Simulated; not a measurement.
# Anisotropic electron–phonon coupling and the transition temperature of LaRhSi₃: a separable model worked by hand

## Problem

LaSi₃Rh, usually written LaRhSi₃, is a tetragonal superconductor whose crystal (space group I4mm) has no inversion centre. In such a metal a gap that varies over the Fermi surface may be read as a sign of unusual pairing. Ordinary electron–phonon coupling also varies from state to state, however, and it is useful to know what this variation alone does to the transition temperature.

Let the coupling of a Fermi-level state be $\lambda_k=\lambda(1+a_k)$, with $\langle a\rangle=0$, where the brackets denote an average over these states. The inputs are the following.

| quantity | symbol | value | unit | origin |
| --- | --- | --- | --- | --- |
| mean coupling constant | $\lambda$ | 0.4555 | – | computed [1] |
| Coulomb pseudopotential | $\mu^*$ | 0.13 | – | chosen condition |
| transition temperature from the isotropic Eliashberg equations | $T_c^{iso}$ | 0.948 | K | computed [1] |
| meshes of the full calculation: k mesh of the density; phonon wavevectors solved; fine mesh of the Fermi-surface sums (the scattering mesh) | $\text{meshes}$ | 12×12×12; 4×4×4; 20×20×20 | – | computed [1] |
| size of the change of λ between the two finest scattering meshes | $\delta\lambda$ | 4.3 | % | computed [1] |
| measured transition temperature, for scale: zero-field transition | $T_c^{exp}$ | 2.16 | K | measured [2] |

[1] Computed: unnamed code, DFT PBEsol, scalar-relativistic, plane waves, PAW.

[2] Measured: "Specific heat and $\mu$SR study on the noncentrosymmetric superconductor LaRhSi3" (2011, arXiv:1108.0193); magnetic susceptibility, resistivity and specific heat; arc-melted annealed polycrystal.

The computed distribution of $\lambda_k$ is given in bins.

distribution of the coupling over the Fermi-level states, in bins (computed: unnamed code, DFT PBEsol, scalar-relativistic, plane waves, PAW):

| λ_k | share of states |
| --- | --- |
| 0.372 | 0.0490 |
| 0.417 | 0.417 |
| 0.460 | 0.354 |
| 0.514 | 0.0890 |
| 0.579 | 0.0560 |
| 0.640 | 0.0360 |

1. Reduce the gap equation for a separable coupling to two unknowns, and show that the spread cannot lower $T_c$.
2. Find the pairing eigenvalue with and without the spread.
3. Find the enhancement of $T_c$ and the anisotropic transition temperature.
4. Judge the result against the full anisotropic calculation. Can anisotropy account for the measured transition temperature?

## Two averages close the gap equation

Near $T_c$ the Eliashberg equations are linear in the gap. The first approximation replaces their frequency dependence by one cut-off $\omega_c$. The second takes the coupling between two states as a product:

$$\lambda(k,k')=\lambda(1+a_k)(1+a_{k'}).$$

With $Z_k=1+\lambda_k$ and $L=\ln(1.13\,\omega_c/T_c)$, the gap obeys

$$Z_k\Delta_k=L\left[\lambda(1+a_k)A-\mu^*B\right],\qquad A=\langle(1+a)\Delta\rangle,\quad B=\langle\Delta\rangle .$$

Dividing by $Z_k$ and forming the two averages gives

$$\frac1L\begin{pmatrix}A\\B\end{pmatrix}=\begin{pmatrix}\lambda m_2&-\mu^*m_1\\ \lambda m_1&-\mu^*m_0\end{pmatrix}\begin{pmatrix}A\\B\end{pmatrix},\qquad m_n=\left\langle\frac{(1+a)^n}{Z}\right\rangle .$$

The transition belongs to the larger eigenvalue, $\Lambda=1/L$. Because the kernel is symmetric, $\Lambda$ is also the maximum over all gap functions of

$$\frac{\lambda A^2-\mu^*B^2}{\langle Z\Delta^2\rangle}.$$

A constant gap gives $\Lambda_0=(\lambda-\mu^*)/(1+\lambda)$, the isotropic value. Hence $\Lambda\ge\Lambda_0$, and at fixed $\omega_c$ the spread can only raise $T_c$.

## The eigenvalue with the spread

For each bin, multiply the share by $(\lambda_k/\lambda)^n$ and divide by $1+\lambda_k$. Add the bins, then divide by the sum of the shares, which rounding leaves slightly above one. This gives

$$m_0=0.68798,\qquad m_1=0.68501,\qquad m_2=0.69254 .$$

Five figures are kept because the determinant is a small difference of nearly equal products. The trace and determinant are

$$t=\lambda m_2-\mu^*m_0=0.4555\times0.69254-0.1300\times0.68798=0.22601,$$

$$\begin{aligned}d&=\lambda\mu^*(m_1^2-m_0m_2)\\&=0.4555\times0.1300\times(0.68501^2-0.68798\times0.69254)\\&=0.05922\times(-0.007215)=-4.27\times10^{-4}.\end{aligned}$$

The larger eigenvalue is then

$$\Lambda=\frac t2+\sqrt{\frac{t^2}{4}-d}=\frac{0.22601}{2}+\sqrt{0.01320}=0.2279 .$$

## The isotropic eigenvalue

The same normalised sum over the bins gives a mean coupling $\bar\lambda=0.45571$, slightly different from $\lambda$. If every state had this coupling, the product kernel would equal $\bar\lambda^2/\lambda$. Using it here lets the binning error cancel:

$$\Lambda_0=\frac{\bar\lambda^2/\lambda-\mu^*}{1+\bar\lambda}=\frac{0.4559-0.1300}{1+0.45571}=0.2239 .$$

## The rise in transition temperature

Since $T_c=1.13\,\omega_c\,e^{-1/\Lambda}$, the cut-off drops out of the ratio:

$$\frac{T_c}{T_c^{iso}}=\exp\left(\frac1{0.2239}-\frac1{0.2279}\right)=1.082,$$

$$T_c=0.948\ \text{K}\times1.082=1.03\ \text{K}.$$

| step | symbol | value | unit |
| --- | --- | --- | --- |
| moment of order 0 | $m_0$ | 0.68798 | – |
| moment of order 1 | $m_1$ | 0.68501 | – |
| moment of order 2 | $m_2$ | 0.69254 | – |
| trace of the matrix | $t$ | 0.22601 | – |
| determinant | $d$ | −4.27×10⁻⁴ | – |
| larger eigenvalue | $\Lambda$ | 0.2279 | – |
| mean coupling of the binned table | $\bar\lambda$ | 0.45571 | – |
| isotropic value | $\Lambda_0$ | 0.2239 | – |
| enhancement of T_c | $T_c/T_c^{iso}$ | 1.082 | – |
| anisotropic transition temperature | $T_c$ | 1.03 | K |

| quantity | by hand | reference | unit | hand value less reference |
| --- | --- | --- | --- | --- |
| transition temperature with anisotropy | 1.03 | 1.09 (a) | K | −0.060 (−5.5 %) |
| enhancement over the isotropic value | 1.082 | 1.150 (a) | – | −0.068 (−5.9 %) |

(a) Full calculation, as in [1].

The reference is a fuller calculation, the anisotropic Eliashberg equations with the full kernel. Both lines of the comparison make the same test, because both transition temperatures start from the same isotropic value. The miss of about 6% in the ratio looks mild, but the quantity asked for is the gain: 8% in the separable model against 15% in the full calculation. The model finds the right direction and little more than half the size.

## What controls the gain

A trial gap $\Delta=1+ca$ shows which inputs matter. To second order in $a$, the quotient above becomes

$$\Lambda_0+\frac{\langle a^2\rangle}{1+\lambda}\left[2c\lambda(1-\Lambda_0)-c^2(1+\lambda)\Lambda_0\right].$$

Choosing the best $c$, and using $\ln(T_c/T_c^{iso})\approx(\Lambda-\Lambda_0)/\Lambda_0^2$, gives

$$\ln\frac{T_c}{T_c^{iso}}\approx\langle a^2\rangle\left(\frac{\lambda}{1+\lambda}\right)^2\frac{(1-\Lambda_0)^2}{\Lambda_0^3}.$$

The inverse cube makes weak pairing sensitive to anisotropy. Lowering $\mu^*$ to 0.10 would reduce the gain from 8% to about 6%. At a fixed relative spread, the 4.3% change of $\lambda$ between scattering meshes moves the gain of the separable model by only about one percentage point.

Binning removes some of $\langle a^2\rangle$, but not enough to explain the miss. The bins are roughly 0.05 wide, so states spread evenly within one scatter by this width over $\sqrt{12}$, roughly 0.015, against roughly 0.06 for the whole distribution. The squares differ by a factor of about sixteen, so the loss is about half a percentage point.

The single cut-off is a stronger candidate. McMillan's fit to the isotropic Eliashberg equations has, at this $\lambda$ and $\mu^*$, an exponent larger than $1/\Lambda_0$ by roughly a sixth. If that is read as a smaller $\Lambda_0$, the inverse cube alone lifts the gain to about 13%. This argument makes the frequency treatment large enough to cover most of the miss.

The product form may supply the rest. The distribution of $\lambda_k$ fixes only the total coupling of each state, not its partners. If strongly coupled states scatter mainly among themselves, as in two-band pairing, $T_c$ rises further. For this metal that remains a conjecture.

## The measured transition

Anisotropy does not account for the measured 2.16 K. It adds about 0.08 K in the separable model, while about 1.1 K is still missing.

The mean coupling and the chosen repulsion have far more leverage. Differentiating $-1/\Lambda_0$ at fixed $\omega_c$ gives

$$\frac{\partial\ln T_c}{\partial\lambda}=\frac{1+\mu^*}{(\lambda-\mu^*)^2}\approx11,\qquad \frac{\partial\ln T_c}{\partial\mu^*}=-\frac{1+\lambda}{(\lambda-\mu^*)^2}\approx-14 .$$

A coupling larger by 0.05, together with a $\mu^*$ smaller by 0.02, would about double $T_c$ in this one-cut-off model. The full isotropic equations respond even more steeply to $\mu^*$. Changes of this size are within the ordinary doubt of such inputs, so the absolute temperatures here are model values.

A real sample may not show even the small gain. Impurity scattering averages the gap once its rate, as an energy $\hbar/\tau$, exceeds $k_BT_c$. Near 1 K, avoiding this takes a lifetime of several picoseconds. At a Fermi velocity of some hundreds of kilometres per second, that means a mean free path of the order of micrometres, which is unlikely in an arc-melted polycrystal.

## A neighbouring quantity

The eigenvector of the same matrix gives the relative gap on each group of states. Low-temperature specific heat on a very clean crystal would test that variation, since the smallest gaps govern the last thermal excitations.

Wall times in the study that this comes from, which may hold more runs than are used here (PBEsol, LaSi3Rh, 5 atoms, cutoff 420 eV), all on 1 × NVIDIA GB200 (shared by up to 2 runs) with 16 threads of Arm Neoverse V2, shared host:

| run | k-mesh | q-mesh | dense mesh | wall time |
| --- | --- | --- | --- | --- |
| cell relaxation | 8×8×8 | – | – | 6.1 s |
| cell relaxation | 10×10×10 | – | – | 9 s |
| DFPT phonons and electron-phonon coupling | 12×12×12 | 4×4×4 | 20×20×20 | 5.4 min |

[Starting structures of one or more of these runs were taken from the Materials Project.]
